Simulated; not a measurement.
# WS2: what the settings do to the optical spectrum

How far do the settings move the optical read-outs of WS2?

Main program and level: unnamed code; DFT, PBE, plane-wave PAW, default files, scalar-relativistic, independent-particle optical response without local fields.

## 1. The structure

The cell holds 3 atoms: 1 W and 2 S. Cell: a = 3.180 Å, b = 3.180 Å, c = 30.050 Å, α = 90.0°, β = 90.0°, γ = 120.0°. It derives from WS2. One layer cut from layered WS2. Vacuum lies along c. The height across the vacuum is the one that the program set for its solve, not the one typed.

## 2. Relaxation

Spectra hang on bond lengths, so the cell is first brought to its minimum.

This step: DFT, PBE, plane-wave PAW, default files, scalar-relativistic, relaxation.

input.yaml

```yaml
crystal:
  lattice:
    - [3.18, 0.0, 0.0]
    - [-1.59, 2.75396078, 0.0]
    - [0.0, 0.0, 19.125]
  atoms:
    - { symbol: W, position: [0.0, 0.0, 0.5] }
    - { symbol: S, position: [0.33333333, 0.66666667, 0.41830065] }
    - { symbol: S, position: [0.33333333, 0.66666667, 0.58169935] }
  periodic: [true, true, false]
kpoints:
  mp_grid: { grid: [10, 10, 1] }
scf:
  occupations: { method: fermi_dirac, width: 0.05 }
hamiltonian:
  xc: pbe
  pseudopotentials: { kind: paw }
output:
  forces: true
  stress: true
relax:
  f_tol: 0.02
  max_steps: 50
  cell: {}
```

Launch:

```console
dft run input.yaml --threads 4 --pin off --max-ram 8192MiB --backend cpu --events-out ev --progress --plain --runs-dir out
```

Numbers of over 12 decimals in the logs are rounded to 6 here.

What it wrote:

```text
[...]
F+E_penalty+E_count = -12191.43706019 eV   max|allowed force component| = 3.194e-5 eV/Å   (the final SCF, on the basis selected at the relaxed cell)
  cell:  # Å, volume = 264.3896 Å³
    - [3.187386, 0.0, 0.0]
    - [-1.593693, 2.760357, 0.0]
    - [0.0, 0.0, 30.050000275]
  atoms:
    - { symbol: W, position: [4.1119371588776426e-18, 5.345518265181901e-17, 0.318220] }
    - { symbol: S, position: [0.333333, 0.666667, 0.265935] }
    - { symbol: S, position: [0.333333, 0.666667, 0.370504] }
[key lines of the parts left out:]
SCF converged after 6 iterations
Free energy (F): -12191.437060 eV
Fermi energy:    -4.763579 eV
P = ½ c Tr σ = 0.0020 N/m
```

Run time: 6.5 s. Hardware: 4 threads of Arm Neoverse V2, shared host; peak memory 0.49 GiB; 24 s of CPU time.

With the open boundary the program solves in a cell lengthened to 30.1 Å along the normal; volumes below are of that cell.

Step by step:

```csv
step,energy less that of the first step (eV),largest force component (eV/Å),volume (Å³)
1,0.0000,0.2233,263.17
2,-0.0024,0.1015,264.03
3,-0.0030,0.0029,264.62
4,-0.0030,0.0000,264.39
5*,-0.0030,0.0000,264.39
```

Relaxation steps marked * repeat the geometry before them on a plane-wave basis chosen anew for their cell, so energy and pressure can jump there.

The run keeps the 12 symmetry operations that it works with, so distortions that break them were not tested.

```csv
cell as run,before,after,change
a (Å),3.180,3.187,+0.2 %
b (Å),3.180,3.187,+0.2 %
```

The relaxed structure:

```
W S
1.0
     3.18739    0.00000    0.00000
    -1.59369    2.76036    0.00000
     0.00000    0.00000   30.05000
W S
1 2
Direct
  0.00000 0.00000 0.31822
  0.33333 0.66667 0.26593
  0.33333 0.66667 0.37050
```

The relaxation ends with a largest force component of 3.2e-5 eV/Å.

## 3. Spectrum

With the density converged, the vertical transitions are summed over the zone.

This step: DFT, PBE, plane-wave PAW, default files, scalar-relativistic, independent-particle optical response without local fields.

input.yaml

```yaml
crystal:
  lattice:
    - [3.1873855034, 0.0, 0.0]
    - [-1.5936927517, 2.7603568176, 0.0]
    - [0.0, 0.0, 18.14]
  atoms:
    - { symbol: W, position: [0.0, 0.0, 0.5] }
    - { symbol: S, position: [0.3333333333, 0.6666666667, 0.4133872889] }
    - { symbol: S, position: [0.3333333333, 0.6666666667, 0.5866127111] }
kpoints:
  mp_grid: { grid: [10, 10, 1] }
scf:
  occupations: { method: fixed }
hamiltonian:
  xc: pbe
  pseudopotentials: { kind: paw }
output:
  optics:
    e_range: [0, 20]
    de: 0.05
    sigma: 0.1
    nscf_kmesh: { grid: [18, 18, 1] }
    bands: { spectra_wanted_up_to: 20 }
```

What it wrote:

```text
[...]
Crystal: 3 atoms, lattice volume = 159.602 Å³
Basis set: ecut = 420 eV, 3145 PW (Γ)
Bands: 17, of which v1, the nominal top of the filled ones, is band 13 counted from 1 (12 counted from 0)
[...]
k-points: 14 of 100 (time reversal used)
[...]
SCF 1 converged in 9 iterations: F = -12191.437262 eV  dr2 = 6.83e-12
[...]
SCF converged after 9 iterations
Free energy (F): -12191.437262 eV
[...]
Fermi energy:    -0.147917 eV
[...]
(head of the table of spectra)
# eps_inf(xx yy zz) = 5.566197 5.566197 3.376139
# eps_inf_bands = all
# eps_inf_summed_bands(xx yy zz) = 5.554359 5.554359 3.365537
# eps_inf_completed(xx yy zz) = 5.566197 5.566197 3.376139
# k_sum = mesh_cells
# eps2_relative_error = 0.0008
# eps_inf_relative_error = 0.0038
# f_sum_n_eff(xx yy zz) = 21.856896 21.856896 22.050739 of n_electrons = 26.000000
# f_sum_n_eff_momentum_only(xx yy zz) = 22.700748 22.700748 22.825038
# n_bands = 67
# n_bands_set_by = photon_energy
# valid_up_to_ev = 26.834154
# evaluated_top_ev = 103.900000
# all_electron_strengths = true
# band_completion = completed
# lanczos_steps = 7
# wanted_up_to_ev = 20.000000
# change_inside_cells = 0.0010 (estimated)
```

It took 28 s on 4 threads; peak memory 1 GiB.

Read-outs, printed or worked out from the files:

* static polarisability along x: 6.591 Å
* onset (0.5 % absorbance, or the direct gap if higher): 1.810 eV
* strongest absorbance peak: 3.046 eV
* peak absorbance: 25.13 %
* least direct gap on the mesh: 1.810 eV
* bands summed: 67
* spectra valid up to: 26.83 eV
* program's estimate of the k-sum error in Im epsilon: 0.08 %
* electrons in the f-sum: 21.86

The absorbance of the free sheet, E ∥ x or y has structure finer than the step of the table below, so its rows give means over 0.5 eV, whole bins alone (the curve runs from 0 to 20 eV). Peaks (eV: height): 3.05: 25.1, 4.15: 19.2, 5.70: 17.9, 6.60: 18.7, 7.35: 17.1, 10.25: 14.6, 11.25: 16.6.

The absorbance of the free sheet, E ∥ x or y by photon energy; means over each step:

photon energy (eV), absorbance of the free sheet, E ∥ x or y (%) and a bar:
```
      1.0        0.0 
      1.5        0.1 
      2.0        3.7 #####
      2.5        7.1 ##########
      3.0       20.6 ##############################
      3.5       12.5 ##################
      4.0       14.6 #####################
      4.5       16.8 ########################
      5.0       16.2 ########################
      5.5       15.7 #######################
      6.0       14.8 ######################
      6.5       15.7 #######################
      7.0       14.5 #####################
      7.5       12.2 ##################
      8.0        9.6 ##############
      8.5       11.5 #################
      9.0        8.8 #############
      9.5       10.6 ###############
     10.0       12.7 ##################
     10.5       11.7 #################
     11.0       13.7 ####################
     11.5       12.9 ###################
     12.0       11.4 #################
     12.5       10.9 ################
     13.0       10.9 ################
     13.5        8.4 ############
     14.0        8.9 #############
     14.5        7.0 ##########
     15.0        6.8 ##########
     15.5        5.9 #########
     16.0        6.6 ##########
     16.5        4.6 #######
     17.0        3.8 ######
     17.5        3.8 ######
     18.0        3.4 #####
     18.5        2.6 ####
     19.0        2.1 ###
     19.5        1.7 ##
```

## 4. Functional PBEsol

The cell stays as it is, so only the potential changes with the functional.

This step: DFT, PBEsol, plane-wave PAW, default files, scalar-relativistic, independent-particle optical response without local fields.

Edit input.yaml of step 3 so:

```diff
@@ -14,3 +14,3 @@
 hamiltonian:
-  xc: pbe
+  xc: pbesol
   pseudopotentials: { kind: paw }
```

What it wrote:

```text
[...]
Crystal: 3 atoms, lattice volume = 159.602 Å³
Basis set: ecut = 420 eV, 3145 PW (Γ)
Bands: 17, of which v1, the nominal top of the filled ones, is band 13 counted from 1 (12 counted from 0)
[...]
k-points: 14 of 100 (time reversal used)
[...]
SCF 1 converged in 10 iterations: F = -12029.030522 eV  dr2 = 8.24e-13
[...]
SCF converged after 10 iterations
Free energy (F): -12029.030522 eV
[...]
Fermi energy:    -0.210458 eV
[...]
(head of the table of spectra)
# eps_inf(xx yy zz) = 5.617766 5.617766 3.390191
# eps_inf_bands = all
# eps_inf_summed_bands(xx yy zz) = 5.605965 5.605965 3.379598
# eps_inf_completed(xx yy zz) = 5.617766 5.617766 3.390191
# k_sum = mesh_cells
# eps2_relative_error = 0.0008
# eps_inf_relative_error = 0.0038
# f_sum_n_eff(xx yy zz) = 21.871032 21.871032 22.061560 of n_electrons = 26.000000
# f_sum_n_eff_momentum_only(xx yy zz) = 22.721886 22.721886 22.846257
# n_bands = 67
# n_bands_set_by = photon_energy
# valid_up_to_ev = 26.898065
# evaluated_top_ev = 103.850000
# all_electron_strengths = true
# band_completion = completed
# lanczos_steps = 7
# wanted_up_to_ev = 20.000000
# change_inside_cells = 0.0010 (estimated)
```

Run time: 29 s. Hardware: 4 threads; peak memory 1 GiB.

Numbers from this step:

| Item | Value |
| --- | --- |
| static polarisability along x | 6.666 Å |
| onset (0.5 % absorbance, or the direct gap if higher) | 1.799 eV |
| strongest absorbance peak | 3.055 eV |
| peak absorbance | 25.34 % |
| least direct gap on the mesh | 1.799 eV |
| spectra valid up to | 26.90 eV |
| electrons in the f-sum | 21.87 |

The absorbance of the free sheet has structure finer than the step of the table below, so its rows give means over 0.5 eV, whole bins alone (the curve runs from 0 to 20 eV). Peaks (eV: height): base run 3.05: 25.1, 4.15: 19.2, 5.70: 17.9, 6.60: 18.7, 7.35: 17.1, 10.25: 14.6, 11.25: 16.6; functional PBEsol 3.05: 25.3, 4.10: 19.2, 5.65: 17.8, 6.60: 18.8, 7.35: 17.6, 10.15: 15.1, 11.25: 17.5.

The runs together. Absorbance of the free sheet against photon energy; means over each step:

```csv
photon energy (eV),base run (%),functional PBEsol (%)
1.0,0,0
1.5,0.0742,0.0949
2.0,3.66,3.70
2.5,7.11,6.91
3.0,20.6,20.8
3.5,12.5,12.5
4.0,14.6,15.7
4.5,16.8,16.9
5.0,16.2,16.2
5.5,15.7,15.9
6.0,14.8,14.6
6.5,15.7,16.0
7.0,14.5,14.5
7.5,12.2,11.9
8.0,9.63,9.87
8.5,11.5,11.7
9.0,8.79,9.10
9.5,10.6,10.8
10.0,12.7,12.9
10.5,11.7,11.4
11.0,13.7,14.1
11.5,12.9,12.4
12.0,11.4,11.2
12.5,10.9,10.7
13.0,10.9,10.8
13.5,8.41,8.06
14.0,8.89,8.62
14.5,6.95,6.72
15.0,6.84,6.64
15.5,5.88,5.89
16.0,6.59,6.43
16.5,4.62,4.52
17.0,3.84,3.77
17.5,3.82,3.74
18.0,3.35,3.28
18.5,2.59,2.52
19.0,2.06,2.06
19.5,1.66,1.62
```

The static polarisability goes from 6.59 to 6.67 Å, the least direct gap goes from 1.81 to 1.80 eV, the onset goes from 1.81 to 1.80 eV and the strongest peak goes from 3.05 to 3.06 eV, at about the same cost.

## 5. Sum at the mesh points, 17×17×1

How good is the plain sum over mesh points?

This step: DFT, PBE, plane-wave PAW, default files, scalar-relativistic, independent-particle optical response without local fields.

Edit input.yaml of step 4 so:

```diff
@@ -14,3 +14,3 @@
 hamiltonian:
-  xc: pbesol
+  xc: pbe
   pseudopotentials: { kind: paw }
@@ -21,3 +21,4 @@
     sigma: 0.1
-    nscf_kmesh: { grid: [18, 18, 1] }
+    nscf_kmesh: { grid: [17, 17, 1] }
+    kdotp_interpolation: "off"
     bands: { spectra_wanted_up_to: 20 }
```

What it wrote:

```text
[...]
Crystal: 3 atoms, lattice volume = 159.602 Å³
Basis set: ecut = 420 eV, 3145 PW (Γ)
Bands: 17, of which v1, the nominal top of the filled ones, is band 13 counted from 1 (12 counted from 0)
[...]
k-points: 14 of 100 (time reversal used)
[...]
SCF 1 converged in 9 iterations: F = -12191.437262 eV  dr2 = 6.83e-12
[...]
SCF converged after 9 iterations
Free energy (F): -12191.437262 eV
[...]
Fermi energy:    -0.147917 eV
[...]
(head of the table of spectra)
# eps_inf(xx yy zz) = 5.566434 5.566434 3.376132
# eps_inf_bands = all
# eps_inf_summed_bands(xx yy zz) = 5.554629 5.554629 3.365517
# eps_inf_completed(xx yy zz) = 5.566434 5.566434 3.376132
# k_sum = mesh_points (output.optics.kdotp_interpolation: off)
# eps_inf_relative_error = 0.0025
# f_sum_n_eff(xx yy zz) = 21.860490 21.860490 22.050522 of n_electrons = 26.000000
# f_sum_n_eff_momentum_only(xx yy zz) = 22.704153 22.704153 22.823449
# n_bands = 67
# n_bands_set_by = photon_energy
# valid_up_to_ev = 26.915063
# evaluated_top_ev = 103.650000
# all_electron_strengths = true
# band_completion = completed
# lanczos_steps = 7
# wanted_up_to_ev = 20.000000
```

It took 15 s on 4 threads; peak memory 0.6 GiB.

Numbers from this step:

- static polarisability along x: 6.592 Å
- least direct gap on the mesh: 1.930 eV
- spectra valid up to: 26.92 eV
- electrons in the f-sum: 21.86

The sum runs over mesh points 0.13 Å⁻¹ apart with no interpolation, so peaks are partly noise of the mesh and static values carry its error.

The absorbance of the free sheet has structure finer than the step of the table below, so its rows give means over 0.5 eV, whole bins alone (the curve runs from 0 to 20 eV). Peaks (eV: height): base run 3.05: 25.1, 4.15: 19.2, 5.70: 17.9, 6.60: 18.7, 7.35: 17.1, 10.25: 14.6, 11.25: 16.6; sum at the mesh points, 17×17×1 3.05: 25.3, 4.25: 20.8, 4.65: 21.0, 5.70: 19.0, 6.10: 17.7, 6.60: 18.7, 11.20: 18.0.

The runs together. Table of absorbance of the free sheet by photon energy; means over each step:

```csv
photon energy (eV),base run (%),"sum at the mesh points, 17×17×1 (%)"
1.0,0,0
1.5,0.0742,0.0172
2.0,3.66,3.18
2.5,7.11,7.18
3.0,20.6,21.0
3.5,12.5,12.2
4.0,14.6,14.9
4.5,16.8,16.8
5.0,16.2,15.5
5.5,15.7,16.2
6.0,14.8,14.7
6.5,15.7,15.3
7.0,14.5,15.2
7.5,12.2,11.4
8.0,9.63,10.1
8.5,11.5,11.4
9.0,8.79,8.44
9.5,10.6,11.0
10.0,12.7,12.3
10.5,11.7,11.9
11.0,13.7,13.9
11.5,12.9,12.6
12.0,11.4,11.8
12.5,10.9,10.4
13.0,10.9,11.0
13.5,8.41,8.56
14.0,8.89,8.69
14.5,6.95,7.15
15.0,6.84,6.65
15.5,5.88,5.88
16.0,6.59,6.72
16.5,4.62,4.34
17.0,3.84,3.91
17.5,3.82,3.98
18.0,3.35,3.20
18.5,2.59,2.57
19.0,2.06,2.12
19.5,1.66,1.70
```

The static polarisability stays at 6.59 Å and the least direct gap goes from 1.81 to 1.93 eV, in 52 % of the base run's time.

## 6. Runs side by side

Times are for 4 threads of Arm Neoverse V2, shared host. Results by setting:

```csv
no.,run,least direct gap on the mesh (eV),static polarisability along x (Å),time,memory (GiB)
1,spectrum,1.810,6.591,28 s,1.0
2,functional PBEsol,1.799,6.666,29 s,1.0
3,"sum at the mesh points, 17×17×1 (k not converged)",1.930,6.592,15 s,0.60
```

## 7. Outcome

```yaml
static_polarisability_along_x: 6.59 Å
onset_0p5_absorbance_or_the_direct_gap_if_higher: 1.81 eV
strongest_absorbance_peak: 3.05 eV
peak_absorbance: 25.1 %
```

The static polarisability moves most in “functional PBEsol” (+1 %). It changes by under 1 % in “sum at the mesh points, 17×17×1”. Lines 0.1 eV wide carry a tail of absorption under the direct gap, past the threshold already at 1.72 eV. Across the runs of step 6 the least direct gap on the mesh runs from 1.80 eV (functional PBEsol) to 1.93 eV (sum at the mesh points, 17×17×1 (k not converged)), while the wall time spans a factor of 2.0. Excitons and phonon-assisted transitions are missing, and so are local fields; PBE gaps are as a rule too small, which pulls the onset down and the polarisability up. In the base run ε includes the program's bounded estimate of what the bands above those summed add. Spin-orbit coupling is left out although heavy atoms are present. In the base run the cell is 18.1 Å high, and the in-plane polarisability is (ε − 1) times that height over 4π; a run in another cell uses its own height.

[Logs are printed without paths, hosts, clocks, repeated set-up lines and the standing remarks that a program may print on its own settings, such as how far it seeks lower states.]

[Hosts, paths, dates, database ids (printed as entryN), source tags and the programs' standing remarks are cut or masked in the printed files.]
